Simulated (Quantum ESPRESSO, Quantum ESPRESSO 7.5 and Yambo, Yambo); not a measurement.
**Beyond one shot: WO3 (Pm-3m)**

Wanted: G0W0 and self-consistent gaps of WO3 (Pm-3m).

Calculated with Quantum ESPRESSO 7.5 and Yambo 5.3.0; PBEsol and many-body steps on it, plane waves.

Most raw output is cut from this account.

### Step 1. Set-up

The structure is cubic, space group Pm-3m (No. 221). Conventional cell: a = 3.806 Å, b = 3.806 Å, c = 3.806 Å, α = 90.00°, β = 90.00°, γ = 90.00°. Nearest to W lie 6 O at 1.90 Å. O has 2 W at 1.90 Å nearest. Farther neighbours and most contacts between anions are not listed.

The cell and positions are those that the Materials Project relaxed with its own functionals (PBE, PBE+U or r2SCAN), kept fixed. Spin-orbit coupling is left out unless a step names it.

### Step 2. Empty states on the mesh, 4×4×4 mesh, 97 bands

This step: Quantum ESPRESSO 7.5; DFT, PBEsol, plane waves, norm-conserving pseudopotentials.

The sums over transitions need many empty states on a uniform mesh; this step solves for them.

pw.in

```
&control
  calculation = 'nscf'
  prefix = 'x'
  outdir = 'o'
  pseudo_dir = 'pseudo'
/
&system
  ibrav = 0
  nat = 4
  ntyp = 2
  ecutwfc = 72.0
  nbnd = 97
  force_symmorphic = .true.
/
&electrons
  conv_thr = 1e-9
  electron_maxstep = 80
  diago_full_acc = .true.
  diago_thr_init = 5e-6
/
ATOMIC_SPECIES
  W 183.84 W.upf
  O 15.999 O.upf
CELL_PARAMETERS angstrom
  3.8062047500 0.0000000000 0.0000000000
  0.0000000000 3.8062047500 0.0000000000
  0.0000000000 0.0000000000 3.8062047500
ATOMIC_POSITIONS crystal
  W 0.0000000000 0.0000000000 0.0000000000
  O 0.0000000000 0.0000000000 0.5000000000
  O 0.0000000000 0.5000000000 0.0000000000
  O 0.5000000000 0.0000000000 0.0000000000
K_POINTS automatic
  4 4 4 0 0 0
```

Command:

```bash
> OMP_NUM_THREADS=1 mpirun -n 4 pw.x -nk 4 -in pw.in > pw.out
```

The job ended after 11 s (4 MPI ranks of Arm Neoverse V1, shared host; peak memory 0.33 GiB).

This step gave:

| Property | Result |
| --- | --- |
| gap | 0.5853 eV |
| k of the valence top | -0.5, -0.5, -0.5 |
| k of the conduction bottom | 0, 0, 0 |
| least direct gap | 1.637 eV |
| k points computed | 10 |
| lowest point of the top converged band, above the valence top | 67.9653 eV |

On this mesh the gap is 0.585 eV.

The density comes from a self-consistent run that is not shown.

### Step 3. Conversion and set-up

This step: Yambo 5.3.0; conversion and set-up on PBEsol, plane waves, norm-conserving pseudopotentials.

The states are converted to the many-body program's format and the q mesh is built.

Command:

```bash
> (cd o/x.save; p2y > p2y.log; mv SAVE ../..); yambo > setup.log
```

### Step 4. G0W0

G0W0 replaces the xc potential by the self-energy, built once from these orbitals. Only a window of levels is corrected, while the sums run over the empty bands that the input names.

This step: G0W0 on PBEsol, plane waves, norm-conserving pseudopotentials.

gw1.in

```
HF_and_locXC
gw0
dyson
ppa
em1d
rim_cut
RandQpts= 1000000
RandGvec= 1 RL
EXXRLvcs= 72 Ry
VXCRLvcs= 288 Ry
Chimod= "HARTREE"
% BndsRnXp
 1 | 97 |
%
NGsBlkXp= 9 Ry
% LongDrXp
 1 | 1 | 1 |
%
% GbndRnge
 1 | 97 |
%
DysSolver= "n"
ExtendOut
PPAPntXp= 27.21138 eV
% QPkrange
 1 | 10 | 8 | 22 |
%
```

Command:

```bash
> OMP_NUM_THREADS=1 mpirun -n 4 yambo -F gw1.in -J gw1 -C gw1 > gw1.log
```

This step gave:

| Property | Result |
| --- | --- |
| G0W0 gap on the mesh | 1.415 eV |
| starting gap on the mesh | 0.5853 eV |
| k of the valence top | -0.5, -0.5, -0.5 |
| k of the conduction bottom | 0, 0, 0 |
| least direct G0W0 gap on the computed points | 2.568 eV |
| Z at the valence top | 0.7485 |
| Z at the conduction bottom | 0.8060 |

The gap on the mesh goes from 0.59 eV to 1.42 eV, a correction of +0.83 eV.

### Step 5. evGW0, cycle 1

This step: evGW0 on PBEsol, plane waves, norm-conserving pseudopotentials.

gw2.in, as its differences from gw1.in of step 4:

```diff
@@ -27 +27,2 @@
 %
+GfnQPdb= "E < ./gw1/ndb.QP"
```

Command:

```bash
> OMP_NUM_THREADS=1 mpirun -n 4 yambo -F gw2.in -J gw2,gw1_W -C gw2 > gw2.log
```

Numbers from this step:

```yaml
quasiparticle_gap_on_the_mesh: 1.538 eV
gap_of_the_density_functional_on_the_mesh: 0.5853 eV
k_of_the_valence_top: -0.5, -0.5, -0.5
k_of_the_conduction_bottom: 0, 0, 0
least_direct_quasiparticle_gap_on_the_computed_points: 2.705 eV
z_at_the_valence_top: 0.7514
z_at_the_conduction_bottom: 0.8147
```

Against G0W0 in Yambo (4×4×4 mesh, 97 bands, screening to 122.5 eV, Godby-Needs plasmon pole), the gap moves by +0.122 eV.

The program's own table gives 1.691 eV, which is too large where the input levels are shifted: this version takes Σc at the unshifted level E₀, yet steps from the shifted one. The value above is the Newton step from E₀, E₀ + Z(Σc + Σx − Vxc), rebuilt from the printed columns.

### Step 6. evGW0, cycle 2

The corrected levels of the last cycle go back in.

gw3.in, as its differences from gw2.in of step 5:

```diff
@@ -27,2 +27,2 @@
 %
-GfnQPdb= "E < ./gw1/ndb.QP"
+GfnQPdb= "E < ./gw2_fix/ndb.QP"
```

Command:

```bash
> OMP_NUM_THREADS=1 mpirun -n 4 yambo -F gw3.in -J gw3,gw1_W -C gw3 > gw3.log
```

This step gave:

| Property | Result |
| --- | --- |
| quasiparticle gap on the mesh | 1.554 eV |
| gap of the density functional on the mesh | 0.5853 eV |
| k of the valence top | -0.5, -0.5, -0.5 |
| k of the conduction bottom | 0, 0, 0 |
| least direct quasiparticle gap on the computed points | 2.724 eV |

Against the cycle before, the gap moves by +0.017 eV.

The program's own table gives 1.729 eV, which is too large where the input levels are shifted: this version takes Σc at the unshifted level E₀, yet steps from the shifted one. The value above is the Newton step from E₀, E₀ + Z(Σc + Σx − Vxc), rebuilt from the printed columns.

### Step 7. evGW0, cycle 3

gw4.in, as its differences from gw3.in of step 6:

```diff
@@ -27,2 +27,2 @@
 %
-GfnQPdb= "E < ./gw2_fix/ndb.QP"
+GfnQPdb= "E < ./gw3_fix/ndb.QP"
```

Command:

```bash
> OMP_NUM_THREADS=1 mpirun -n 4 yambo -F gw4.in -J gw4,gw1_W -C gw4 > gw4.log
```

Numbers from this step:

| Property | Result |
| --- | --- |
| quasiparticle gap on the mesh | 1.557 eV |
| gap of the density functional on the mesh | 0.5853 eV |
| k of the valence top | -0.5, -0.5, -0.5 |
| k of the conduction bottom | 0, 0, 0 |
| least direct quasiparticle gap on the computed points | 2.727 eV |

Against the cycle before, the gap moves by +0.003 eV.

The program's own table gives 1.735 eV, which is too large where the input levels are shifted: this version takes Σc at the unshifted level E₀, yet steps from the shifted one. The value above is the Newton step from E₀, E₀ + Z(Σc + Σx − Vxc), rebuilt from the printed columns.

### Step 8. evGW, cycle 1

This step: evGW on PBEsol, plane waves, norm-conserving pseudopotentials.

gw5.in, as its differences from gw4.in of step 7:

```diff
@@ -27,2 +27,3 @@
 %
-GfnQPdb= "E < ./gw3_fix/ndb.QP"
+GfnQPdb= "E < ./gw1/ndb.QP"
+XfnQPdb= "E < ./gw1/ndb.QP"
```

Command:

```bash
> OMP_NUM_THREADS=1 mpirun -n 4 yambo -F gw5.in -J gw5 -C gw5 > gw5.log
```

Numbers from this step:

```yaml
quasiparticle_gap_on_the_mesh: 1.756 eV
gap_of_the_density_functional_on_the_mesh: 0.5853 eV
k_of_the_valence_top: -0.5, -0.5, -0.5
k_of_the_conduction_bottom: 0, 0, 0
least_direct_quasiparticle_gap_on_the_computed_points: 2.919 eV
```

Against G0W0 in Yambo (4×4×4 mesh, 97 bands, screening to 122.5 eV, Godby-Needs plasmon pole), the gap moves by +0.341 eV.

The program's own table gives 1.900 eV, which is too large where the input levels are shifted: this version takes Σc at the unshifted level E₀, yet steps from the shifted one. The value above is the Newton step from E₀, E₀ + Z(Σc + Σx − Vxc), rebuilt from the printed columns.

### Step 9. evGW, cycle 2

gw6.in, as its differences from gw5.in of step 8:

```diff
@@ -27,3 +27,3 @@
 %
-GfnQPdb= "E < ./gw1/ndb.QP"
-XfnQPdb= "E < ./gw1/ndb.QP"
+GfnQPdb= "E < ./gw5_fix/ndb.QP"
+XfnQPdb= "E < ./gw5_fix/ndb.QP"
```

Command:

```bash
> OMP_NUM_THREADS=1 mpirun -n 4 yambo -F gw6.in -J gw6 -C gw6 > gw6.log
```

This step gave:

| Property | Result |
| --- | --- |
| quasiparticle gap on the mesh | 1.872 eV |
| gap of the density functional on the mesh | 0.5853 eV |
| k of the valence top | -0.5, -0.5, -0.5 |
| k of the conduction bottom | 0, 0, 0 |
| least direct quasiparticle gap on the computed points | 3.039 eV |

Against the cycle before, the gap moves by +0.116 eV.

The program's own table gives 2.068 eV, which is too large where the input levels are shifted: this version takes Σc at the unshifted level E₀, yet steps from the shifted one. The value above is the Newton step from E₀, E₀ + Z(Σc + Σx − Vxc), rebuilt from the printed columns.

### Step 10. evGW, cycle 3

gw7.in, as its differences from gw6.in of step 9:

```diff
@@ -27,3 +27,3 @@
 %
-GfnQPdb= "E < ./gw5_fix/ndb.QP"
-XfnQPdb= "E < ./gw5_fix/ndb.QP"
+GfnQPdb= "E < ./gw6_fix/ndb.QP"
+XfnQPdb= "E < ./gw6_fix/ndb.QP"
```

Command:

```bash
> OMP_NUM_THREADS=1 mpirun -n 4 yambo -F gw7.in -J gw7 -C gw7 > gw7.log
```

Numbers from this step:

```yaml
quasiparticle_gap_on_the_mesh: 1.911 eV
gap_of_the_density_functional_on_the_mesh: 0.5853 eV
k_of_the_valence_top: -0.5, -0.5, -0.5
k_of_the_conduction_bottom: 0, 0, 0
least_direct_quasiparticle_gap_on_the_computed_points: 3.079 eV
```

Against the cycle before, the gap moves by +0.038 eV.

The program's own table gives 2.123 eV, which is too large where the input levels are shifted: this version takes Σc at the unshifted level E₀, yet steps from the shifted one. The value above is the Newton step from E₀, E₀ + Z(Σc + Σx − Vxc), rebuilt from the printed columns.

### Step 11. evGW, cycle 4

gw8.in, as its differences from gw7.in of step 10:

```diff
@@ -27,3 +27,3 @@
 %
-GfnQPdb= "E < ./gw6_fix/ndb.QP"
-XfnQPdb= "E < ./gw6_fix/ndb.QP"
+GfnQPdb= "E < ./gw7_fix/ndb.QP"
+XfnQPdb= "E < ./gw7_fix/ndb.QP"
```

Command:

```bash
> OMP_NUM_THREADS=1 mpirun -n 4 yambo -F gw8.in -J gw8 -C gw8 > gw8.log
```

This step gave:

- quasiparticle gap on the mesh: 1.924 eV
- gap of the density functional on the mesh: 0.5853 eV
- k of the valence top: -0.5, -0.5, -0.5
- k of the conduction bottom: 0, 0, 0
- least direct quasiparticle gap on the computed points: 3.093 eV

Against the cycle before, the gap moves by +0.014 eV.

The program's own table gives 2.141 eV, which is too large where the input levels are shifted: this version takes Σc at the unshifted level E₀, yet steps from the shifted one. The value above is the Newton step from E₀, E₀ + Z(Σc + Σx − Vxc), rebuilt from the printed columns.

### Step 12. evGW, cycle 5

gw9.in, as its differences from gw8.in of step 11:

```diff
@@ -27,3 +27,3 @@
 %
-GfnQPdb= "E < ./gw7_fix/ndb.QP"
-XfnQPdb= "E < ./gw7_fix/ndb.QP"
+GfnQPdb= "E < ./gw8_fix/ndb.QP"
+XfnQPdb= "E < ./gw8_fix/ndb.QP"
```

Command:

```bash
> OMP_NUM_THREADS=1 mpirun -n 4 yambo -F gw9.in -J gw9 -C gw9 > gw9.log
```

Numbers from this step:

```
quasiparticle gap on the mesh                         : 1.932 eV
gap of the density functional on the mesh             : 0.5853 eV
k of the valence top                                  : -0.5, -0.5, -0.5
k of the conduction bottom                            : 0, 0, 0
least direct quasiparticle gap on the computed points : 3.101 eV
```

Against the cycle before, the gap moves by +0.008 eV.

The program's own table gives 2.151 eV, which is too large where the input levels are shifted: this version takes Σc at the unshifted level E₀, yet steps from the shifted one. The value above is the Newton step from E₀, E₀ + Z(Σc + Σx − Vxc), rebuilt from the printed columns.

### Step 13. Side by side

| run | mesh | bands | screening cutoff (eV) | DFT gap (eV) | gap on the mesh (eV) | direct (eV) |
| --- | --- | --- | --- | --- | --- | --- |
| G0W0 | 4×4×4 | 97 | 122.5 | 0.585 | 1.415 | 2.568 |
| evGW0, cycle 1 | 4×4×4 | 97 | 122.5 | 0.585 | 1.538 | 2.705 |
| evGW0, cycle 2 | 4×4×4 | 97 | 122.5 | 0.585 | 1.554 | 2.724 |
| evGW0, cycle 3 | 4×4×4 | 97 | 122.5 | 0.585 | 1.557 | 2.727 |
| evGW, cycle 1 | 4×4×4 | 97 | 122.5 | 0.585 | 1.756 | 2.919 |
| evGW, cycle 2 | 4×4×4 | 97 | 122.5 | 0.585 | 1.872 | 3.039 |
| evGW, cycle 3 | 4×4×4 | 97 | 122.5 | 0.585 | 1.911 | 3.079 |
| evGW, cycle 4 | 4×4×4 | 97 | 122.5 | 0.585 | 1.924 | 3.093 |
| evGW, cycle 5 | 4×4×4 | 97 | 122.5 | 0.585 | 1.932 | 3.101 |

### Step 14. Summary of results

- G0W0: 1.415 eV
- evGW0, cycle 1: 1.538 eV
- evGW0, cycle 2: 1.554 eV
- evGW0, cycle 3: 1.557 eV
- evGW, cycle 1: 1.756 eV
- evGW, cycle 2: 1.872 eV
- evGW, cycle 3: 1.911 eV
- evGW, cycle 4: 1.924 eV
- evGW, cycle 5: 1.932 eV
- known limits: not at the basis limit; no spin-orbit coupling; coarse k mesh

In words: evGW0 ends at 1.56 eV, +0.14 eV from G0W0, after 3 cycles; the last moved the gap by 0.003 eV. evGW ends at 1.93 eV, +0.52 eV from G0W0, after 5 cycles; the last moved the gap by 0.008 eV. Bands and cutoff are finite, so the gap is not at the basis limit. The miss can reach some tenths of an eV and take either sign; the mesh is an error of its own. The 4×4×4 mesh is coarse for this cell, which bears on the long-range parts of exchange and screening. The many-body steps are scalar-relativistic: spin-orbit coupling is not in them.

[Paths, hosts, dates, memory and timing lines, banners, echoed tables and standing remarks are left out of the program output.]

[Logs are printed without paths, hosts, clocks, repeated set-up lines and the standing remarks that a program may print on its own settings, such as how far it seeks lower states.]

[Runs of the session that timed out or met a known fault of the program may be left out.]

[Hosts, paths, dates, database ids (printed as entryN), source tags and the programs' standing remarks are cut or masked in the printed files.]
